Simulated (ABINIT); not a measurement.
# A GW chain in ABINIT: K2Te (Fm-3m)

Wanted: ground state, empty states, screening and self-energy for K2Te (Fm-3m).

Main program and level: ABINIT 10.8.3; LDA and many-body steps on it, plane waves.

The database entry behind the starting cell differs from later determinations by our own check (0.1 to 0.3 % short, probably kX units), so it need not match the best structure at ambient conditions.

## Step 1: Starting point

Symmetry: Fm-3m, No. 225, cubic system. Conventional cell: a = 8.152 Å, b = 8.152 Å, c = 8.152 Å, α = 90.00°, β = 90.00°, γ = 90.00°. Nearest to K lie 4 Te at 3.53 Å. Te has 8 K at 3.53 Å nearest. Farther neighbours and most contacts between anions are not listed.

As a file:

```cif
data_structure
_symmetry_space_group_name_H-M 'P 1'
_symmetry_Int_Tables_number 1
_cell_length_a 5.7643
_cell_length_b 5.7643
_cell_length_c 5.7643
_cell_angle_alpha 60.000
_cell_angle_beta 60.000
_cell_angle_gamma 60.000
_cell_volume 135.44
loop_
_atom_site_label
_atom_site_type_symbol
_atom_site_fract_x
_atom_site_fract_y
_atom_site_fract_z
_atom_site_occupancy
K1 K 0.25000 0.25000 0.25000 1
K2 K 0.75000 0.75000 0.75000 1
Te3 Te 0.00000 0.00000 0.00000 1
```

The cell and positions come from the Crystallography Open Database and are kept as given unless a step says otherwise. Spin-orbit coupling is left out unless a step names it.

## Step 2: Ground state

This step: ABINIT 10.8.3; DFT, LDA, plane waves, norm-conserving pseudopotentials.

The ground-state density comes first.

Input file run.abi:

```
acell 3*1.0 Angstrom
rprim 
  0.000000000000 4.076000000000 4.076000000000
  4.076000000000 0.000000000000 4.076000000000
  4.076000000000 4.076000000000 0.000000000000
ntypat 2
znucl 19 52
natom 3
typat 1 1 2
xred 
  0.250000000000 0.250000000000 0.250000000000
  0.750000000000 0.750000000000 0.750000000000
  0.000000000000 0.000000000000 0.000000000000
pp_dirpath "pseudos"
pseudos "K.upf, Te.upf"
ecut 39
ngkpt 4 4 4
nshiftk 1
shiftk 0 0 0
kptopt 1
chksymbreak 0
nband 26
occopt 1
tolvrs 1e-10
nstep 60
prtwf 0
optforces 0
optstress 0
indata_prefix "in"
outdata_prefix "out"
tmpdata_prefix "tmp"
```

Launch:

```
> OMP_NUM_THREADS=1 mpirun -n 8 abinit run.abi > log
```

Numbers of over 12 decimals in the logs are rounded to 6 here.

Output:

```text
.Version 10.8.3 of ABINIT. v10.8.2 released Aug 2026.

 Symmetries : space group Fm -3 m (#225); Bravais cF (face-center cubic)
================================================================================
 Values of the parameters that define the memory need of the present run
     intxc =       0    ionmov =       0      iscf =       7    lmnmax =       6
     lnmax =       6     mgfft =      64  mpssoang =       3    mqgrid =    3001
     natom =       3  nloc_mem =       1    nspden =       1   nspinor =       1
    nsppol =       1      nsym =      48    n1xccc =    2501    ntypat =       2
    occopt =       1   xclevel =       1
-    mband =          26        mffmem =           1         mkmem =           1
       mpw =       10645          nfft =      262144          nkpt =           8
================================================================================
  Rough estimation (10% accuracy) of disk space for files :
================================================================================

--------------------------------------------------------------------------------
------------- Echo of variables that govern the present computation ------------
--------------------------------------------------------------------------------
 -outvars: echo values of preprocessed input variables --------
            acell      1.8897261259E+00  1.8897261259E+00  1.8897261259E+00 Bohr

      chksymbreak           0
             ecut      3.90000000E+01 Hartree
-          fftalg         312

              ixc       -1012
              kpt      0.00000000E+00  0.00000000E+00  0.00000000E+00
                       2.50000000E-01  0.00000000E+00  0.00000000E+00
                       5.00000000E-01  0.00000000E+00  0.00000000E+00
                       2.50000000E-01  2.50000000E-01  0.00000000E+00
                       5.00000000E-01  2.50000000E-01  0.00000000E+00
                      -2.50000000E-01  2.50000000E-01  0.00000000E+00
                       5.00000000E-01  5.00000000E-01  0.00000000E+00
                      -2.50000000E-01  5.00000000E-01  2.50000000E-01
         kptrlatt        4    0    0      0    4    0      0    0    4
          kptrlen      4.35720539E+01
P           mkmem           1
            natom           3
            nband          26
            ngfft          64      64      64
             nkpt           8
            nstep          60
             nsym          48
           ntypat           2
              occ      2.000000  2.000000  2.000000  2.000000  2.000000  2.000000
                       2.000000  2.000000  2.000000  2.000000  2.000000  2.000000
                       2.000000  2.000000  2.000000  2.000000  2.000000  2.000000
                       2.000000  2.000000  2.000000  0.000000  0.000000  0.000000
                       0.000000  0.000000
        optforces           0
        optstress           0
            prtwf           0
            rprim      0.0000000000E+00  4.0760000000E+00  4.0760000000E+00
                       4.0760000000E+00  0.0000000000E+00  4.0760000000E+00
                       4.0760000000E+00  4.0760000000E+00  0.0000000000E+00
          spgroup         225

           tolvrs      1.00000000E-10

             xred      2.5000000000E-01  2.5000000000E-01  2.5000000000E-01
                       7.5000000000E-01  7.5000000000E-01  7.5000000000E-01
[...]
znucl       19.00000   52.00000

================================================================================

 chkinp: Checking input parameters for consistency.

================================================================================
== DATASET  1 ==================================================================
-   mpi_nproc: 8, omp_nthreads: 1 (-1 if OMP is not activated)

--- !DatasetInfo
iteration_state: {dtset: 1, }
dimensions: {natom: 3, nkpt: 8, mband: 26, nsppol: 1, nspinor: 1, nspden: 1, mpw: 10645, }
cutoff_energies: {ecut:  39.0, pawecutdg:  -1.0, }
electrons: {nelect:   4.20000000E+01, charge:   0.00000000E+00, occopt:   1.00000000E+00, tsmear:   1.00000000E-02, }

 Real(R)+Recip(G) space primitive vectors, cartesian coordinates (Bohr,Bohr^-1):
 R(1)=  0.0000000  7.7025237  7.7025237  G(1)= -0.0649138  0.0649138  0.0649138
 R(2)=  7.7025237  0.0000000  7.7025237  G(2)=  0.0649138 -0.0649138  0.0649138
 R(3)=  7.7025237  7.7025237  0.0000000  G(3)=  0.0649138  0.0649138 -0.0649138
 Unit cell volume ucvol=  9.1396407E+02 bohr^3
 Angles (23,13,12)=  6.00000000E+01  6.00000000E+01  6.00000000E+01 degrees

 getcut: wavevector=  0.0000  0.0000  0.0000  ngfft=  64  64  64
         ecut(hartree)=     39.000   => boxcut(ratio)=   2.08994

--- Pseudopotential description ------------------------------------------------
- K Generated using ONCVPSP code by D. R. Hamann
- 19.00000   9.00000  180309                  znucl, zion, pspdat
12 -1012 2 -1 2170                            pspcod,pspxc,lmax,lloc,mmax
     nproj     2     2     2
  pspatm : epsatm=    8.21740868
         --- l  ekb(1:nproj) -->
[...]
pspatm: atomic psp has been read  and splines computed

- Te Generated using ONCVPSP code by D. R. Hamann
- 52.00000  24.00000  180309                  znucl, zion, pspdat
12 -1012 2 -1 1278                            pspcod,pspxc,lmax,lloc,mmax
     nproj     2     2     2
  pspatm : epsatm=   29.40961451
         --- l  ekb(1:nproj) -->
[...]
pspatm: atomic psp has been read  and splines computed

   1.92546614E+03                                ecore*ucvol(ha*bohr**3)
--------------------------------------------------------------------------------

_setup2: Arith. and geom. avg. npw (full set) are   10632.922   10632.887

================================================================================

--- !BeginCycle
iteration_state: {dtset: 1, }
solver: {iscf: 7, nstep: 60, nline: 4, wfoptalg: 0, }
tolerances: {tolvrs: 1.00E-10, }

     iter   Etot(hartree)      deltaE(h)  residm     vres2
 ETOT  1  -339.87273783378    -3.399E+02 8.009E-01 1.052E+02
 ETOT  2  -340.89727213274    -1.025E+00 3.970E-03 1.981E+02
 ETOT  3  -340.88772122536     9.551E-03 1.332E-03 3.616E+02
 ETOT  4  -340.90807956181    -2.036E-02 6.114E-04 8.848E+00
 ETOT  5  -340.90847351145    -3.939E-04 8.847E-04 2.970E+00
 ETOT  6  -340.90863742484    -1.639E-04 2.929E-04 5.992E-02
 ETOT  7  -340.90863891268    -1.488E-06 5.595E-04 1.861E-02
 ETOT  8  -340.90863911930    -2.066E-07 1.410E-04 1.474E-02
 ETOT  9  -340.90863997300    -8.537E-07 1.880E-04 8.606E-06
 ETOT 10  -340.90863997491    -1.917E-09 4.019E-05 3.532E-07
 ETOT 11  -340.90863997493    -1.722E-11 9.173E-05 4.254E-08
 ETOT 12  -340.90863997492     8.015E-12 2.313E-05 1.351E-09
 ETOT 13  -340.90863997495    -2.586E-11 6.954E-05 1.665E-10
 ETOT 14  -340.90863997496    -9.891E-12 1.680E-05 2.742E-13

 At SCF step   14       vres2   =  2.74E-13 < tolvrs=  1.00E-10 =>converged.

--- !ResultsGS
iteration_state: {dtset: 1, }
comment   : Summary of ground state results
lattice_vectors:
- [  0.0000000,   7.7025237,   7.7025237, ]
- [  7.7025237,   0.0000000,   7.7025237, ]
- [  7.7025237,   7.7025237,   0.0000000, ]
lattice_lengths: [  10.89301,   10.89301,   10.89301, ]
lattice_angles: [ 60.000,  60.000,  60.000, ] # degrees, (23, 13, 12)
lattice_volume:   9.1396407E+02
convergence: {deltae: -9.891E-12, res2:  2.742E-13, residm:  1.680E-05, diffor:  0.000E+00, }
etotal    :  -3.40908640E+02
entropy   :   0.00000000E+00
fermie    :   4.97128883E-02
cartesian_stress_tensor: null
pressure_GPa: null
xred      :
- [  2.5000E-01,   2.5000E-01,   2.5000E-01,  K]
- [  7.5000E-01,   7.5000E-01,   7.5000E-01,  K]
- [  0.0000E+00,   0.0000E+00,   0.0000E+00, Te]
cartesian_forces: null
force_length_stats: {min: null, max: null, mean: null, }

 Integrated electronic density in atomic spheres:
 ------------------------------------------------
 Atom  Sphere_radius  Integrated_density
[...]
2        2.00000          6.92109442
    3        2.00000         19.98783722
================================================================================

 ----iterations are completed or convergence reached----

 Mean square residual over all n,k,spin=   11.820E-08; max=  16.797E-06
 reduced coordinates (array xred) for    3 atoms
       0.250000000000      0.250000000000      0.250000000000
       0.750000000000      0.750000000000      0.750000000000
       0.000000000000      0.000000000000      0.000000000000
 rms dE/dt=  0.0000E+00; max dE/dt=  0.0000E+00; dE/dt below (all hartree)
    1       0.000000000000      0.000000000000      0.000000000000
    2       0.000000000000      0.000000000000      0.000000000000
    3       0.000000000000      0.000000000000      0.000000000000

 cartesian coordinates (angstrom) at end:
    1      2.038000     2.038000     2.038000
    2      6.114000     6.114000     6.114000
    3      0.000000     0.000000     0.000000
 length scales=  1.889726125908  1.889726125908  1.889726125908 bohr
              =  1.000000000000  1.000000000000  1.000000000000 angstroms
 prteigrs : about to open file out_EIG
 Fermi (or HOMO) energy (hartree) =   0.04971   Average Vxc (hartree)=  -0.27504
 Eigenvalues (hartree) for nkpt=   8  k points:
 kpt#   1, nband= 26, wtk=  0.01563, kpt=  0.0000  0.0000  0.0000 (reduced coord)
  -5.70096   -3.87027   -3.87027   -3.87027   -1.20484   -1.20484   -1.20484   -1.20467
  -1.20467   -1.02369   -1.02265   -0.42631   -0.42631   -0.42631   -0.42214   -0.42214
  -0.42214   -0.26773    0.04756    0.04756    0.04756    0.12181    0.22810    0.22810
   0.28464    0.28464
 prteigrs : prtvol=0 or 1, do not print more k-points.

--- !EnergyTerms
iteration_state     : {dtset: 1, }
comment             : Components of total free energy in Hartree
kinetic             :  1.14895398761639E+02
hartree             :  1.40743138792829E+02
xc                  : -4.90516036241100E+01
Ewald energy        : -1.38040393894172E+02
psp_core            :  2.10671972603487E+00
local_psp           : -4.04384458151743E+02
non_local_psp       : -7.17744158543645E+00
total_energy        : -3.40908639974959E+02
total_energy_eV     : -9.27659667695068E+03
band_energy         : -5.61431437682319E+01

== END DATASET(S) ==============================================================
================================================================================

 -outvars: echo values of variables after computation  --------
           etotal     -3.4090863997E+02
            nband          26
             nkpt           8
          spgroup         225
 [... the other variables as echoed above ...]

 Calculation completed.
```

Run time: 17 s. Hardware: 8 MPI ranks of Arm Neoverse V1, shared host; peak memory 1 GiB.

This step gave:

```yaml
total_energy: -9276.5967 eV
gap: 1.962 eV
k_of_the_valence_top: 0.5, 0, 0
k_of_the_conduction_bottom: 0, 0, 0
least_direct_gap: 2.020 eV
```

The gap is indirect, with the least direct gap 0.06 eV higher.

[end of part 1 of 3]

[Paths, hosts, dates, memory and timing lines, banners, echoed tables and standing remarks are left out of the program output.]

[Logs are printed without paths, hosts, clocks, repeated set-up lines and the standing remarks that a program may print on its own settings, such as how far it seeks lower states.]

[Runs of the session that timed out or met a known fault of the program may be left out.]

[Hosts, paths, dates, database ids (printed as entryN), source tags and the programs' standing remarks are cut or masked in the printed files.]

[G0W0 gaps are taken among the corrected bands and points alone; a level outside them can change the order at an edge.]

[Where the unnamed code stands beside ABINIT at settings called matched, ABINIT's density can come from a denser mesh and the files from another edition; pairs whose starting gaps differed by over 0.03 eV were left out, so agreement reads better than it is.]
